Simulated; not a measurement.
**GaAs: second-harmonic generation and kin**

How strongly does GaAs double the frequency of light?

Program: an electronic-structure code. Level of theory: DFT, PBE, plane-wave PAW, default files, scalar-relativistic, independent-particle optical response without local fields. Results are calculated unless marked as measured.

Report form: the programs' logs are mostly left out.

### 1. Set-up

It takes space group F-43m (No. 216, cubic). The conventional cell has a = 5.654 Å, b = 5.654 Å, c = 5.654 Å, α = 90.00°, β = 90.00°, γ = 90.00°. Nearest to As lie 4 Ga at 2.45 Å. Nearest to Ga lie 4 As at 2.45 Å. Farther neighbours are not listed.

Structure file:

```cif
data_structure
_symmetry_space_group_name_H-M 'F-43m'
_symmetry_Int_Tables_number 216
_cell_length_a 5.6537
_cell_length_b 5.6537
_cell_length_c 5.6537
_cell_angle_alpha 90.000
_cell_angle_beta 90.000
_cell_angle_gamma 90.000
_cell_volume 180.72
loop_
_atom_site_label
_atom_site_type_symbol
_atom_site_symmetry_multiplicity
_atom_site_Wyckoff_symbol
_atom_site_fract_x
_atom_site_fract_y
_atom_site_fract_z
_atom_site_occupancy
As1 As 4 c 0.25000 0.25000 0.25000 1
Ga1 Ga 4 a 0.00000 0.00000 0.00000 1
```

### 2. Ground state and bands

The self-consistent density comes first; it also tells whether there is a gap, which decides the occupations and the need for a Drude term.

This step: DFT, PBE, plane-wave PAW, default files, scalar-relativistic, ground state.

input.yaml reads:

```yaml
crystal:
  lattice:
    - [0.0, 2.82685, 2.82685]
    - [2.82685, 0.0, 2.82685]
    - [2.82685, 2.82685, 0.0]
  atoms:
    - { symbol: As, position: [0.75, 0.75, 0.75] }
    - { symbol: Ga, position: [0.0, 0.0, 0.0] }
kpoints:
  mp_grid: { grid: [7, 7, 7] }
  band_path:
    path:
      - [[0.0, 0.0, 0.0], [0.5, 0.0, 0.5], [0.5, 0.25, 0.75], [0.375, 0.375, 0.75], [0.0, 0.0, 0.0], [0.5, 0.5, 0.5], [0.625, 0.25, 0.625], [0.5, 0.25, 0.75], [0.5, 0.5, 0.5], [0.375, 0.375, 0.75]]
      - [[0.625, 0.25, 0.625], [0.5, 0.0, 0.5]]
    npoints: 6
scf:
  occupations: { method: fermi_dirac, width: 0.05 }
  n_extra_bands: 6
hamiltonian:
  xc: pbe
  pseudopotentials: { kind: paw }
output:
  forces: true
  stress: true
  populations: true
  write_bands: true
  write_density: true
  write_potential: true
  elf: true
  volumetric_format: npy
```

On the command line:

```bash
> dft run input.yaml --threads 4 --pin off --max-ram 8192MiB --backend cpu --events-out ev --progress --plain --runs-dir out
```

The job ended after 0.85 s (4 threads of Intel Xeon Platinum 8488C (Sapphire Rapids), shared host; peak memory 0.38 GiB; 2.8 s of CPU time).

Read-outs, printed or worked out from the files:

- free energy: -8639.8282 eV
- Fermi energy: 8.472 eV
- gap by band count: 0.5149 eV
- electrons: 28
- symmetry operations: 24
- pressure: 3.262 GPa
- volume: 45.18 Å³
- gap on the path: 0.5149 eV
- least direct gap on the path: 0.5149 eV

There is a gap, 0.51 eV on the path. The cell is left with a pressure of 3.3 GPa, as it stands unrelaxed at this level.

### 3. Spectrum

With the density converged, the vertical transitions are summed over the zone.

This step: DFT, PBE, plane-wave PAW, default files, scalar-relativistic, independent-particle optical response without local fields.

input.yaml, the sections that differ from step 2:

```yaml
kpoints:
  mp_grid: { grid: [7, 7, 7] }
scf:
  occupations: { method: fixed }
output:
  optics:
    e_range: [0, 22]
    de: 0.05
    sigma: 0.15
    nscf_kmesh: { grid: [12, 12, 12] }
    bands: { spectra_wanted_up_to: 22 }
# crystal, hamiltonian: as in step 2
```

Elapsed: 8.2 s, on 4 threads; peak memory 0.83 GiB.

Read-outs, printed or worked out from the files:

| Property | Result |
| --- | --- |
| electronic dielectric constant ε∞, mean over x, y and z (by symmetry where fewer were run) | 14.21 |
| absorption onset, first axis (α over 10⁴ cm⁻¹, or the direct gap if that lies higher) | 0.7018 eV |
| main peak of Im epsilon, first axis | 4.238 eV |
| centre of weight of the strongest loss peak in the window | 15.76 eV |
| photocurrent from vertical transitions in a film 500 nm thick on a perfect mirror (two passes), AM1.5G, no front reflection, all carriers collected | 58.73 mA/cm² |
| least direct gap on the mesh | 0.5148 eV |
| bands summed | 41 |
| spectra valid up to | 33.92 eV |
| program's estimate of the k-sum error in Im epsilon | 0.13 % |
| electrons in the f-sum | 10.69 |

The Im ε, any direction has structure finer than the step of the table below, so its rows give means over 1 eV, whole bins alone (the curve runs from 0 to 22 eV). Peaks (eV: height): 2.3: 16.4, 4.2: 34.4.

The Im ε, any direction by photon energy; means over each step:

```
photon energy (eV)  Im ε, any direction
                 1                 1.53
                 2                 8.69
                 3                 11.7
                 4                 22.7
                 5                 12.3
                 6                 8.33
                 7                 3.96
                 8                 2.42
                 9                 1.95
                10                 1.23
                11                0.869
                12                0.560
                13                0.443
                14                0.355
                15                0.273
                16                0.243
                17                0.250
                18                0.199
                19                0.229
                20                0.214
                21                0.172
```

### 4. Second-order susceptibility

The static χ(2) follows from first-order wave functions by the 2n+1 theorem, local fields included.

This step: DFT, PBE, plane-wave PAW, default files, scalar-relativistic, static second-order response by perturbation theory.

input.yaml, the sections that differ from step 3:

```yaml
dielectric:
  raman: true
# crystal, kpoints, scf, hamiltonian: as in step 3
# output: removed
```

Elapsed: 71 s, on 4 threads; peak memory 1.2 GiB.

Read-outs, printed or worked out from the files:

| Property | Result |
| --- | --- |
| largest chi(2) component at low energy | 389.4 pm/V |

Static second-order susceptibility; symmetry ties some of these components together. Chi2, by row:

```
component  χ(2) (pm/V)  d (pm/V)
      xyz       -389.4    -194.7
```

### 5. Results

- gap on the path: 0.515 eV
- least direct gap on the path: 0.515 eV
- electronic dielectric constant ε∞, mean over x, y and z (by symmetry where fewer were run) (independent particles): 14.2
- absorption onset, first axis (α over 10⁴ cm⁻¹, or the direct gap if that lies higher): 0.702 eV
- main peak of Im epsilon, first axis: 4.24 eV
- centre of weight of the strongest loss peak in the window, first axis: 15.8 eV
- photocurrent from vertical transitions in a film 500 nm thick on a perfect mirror (two passes), AM1.5G, no front reflection, all carriers collected: 58.7 mA/cm²
- largest chi(2) component at low energy (second-order susceptibility): 389 pm/V

**Reading.** The largest component at low energy is 389 pm/V. In the base spectrum excitons and phonon-assisted transitions are missing, and so are local fields; PBE gaps are as a rule too small, which pulls the onset down and ε∞ up. In the base run ε includes the program's bounded estimate of what the bands above those summed add.

[Logs are printed without paths, hosts, clocks, repeated set-up lines and the standing remarks that a program may print on its own settings, such as how far it seeks lower states.]

[Hosts, paths, dates, database ids (printed as entryN), source tags and the programs' standing remarks are cut or masked in the printed files.]
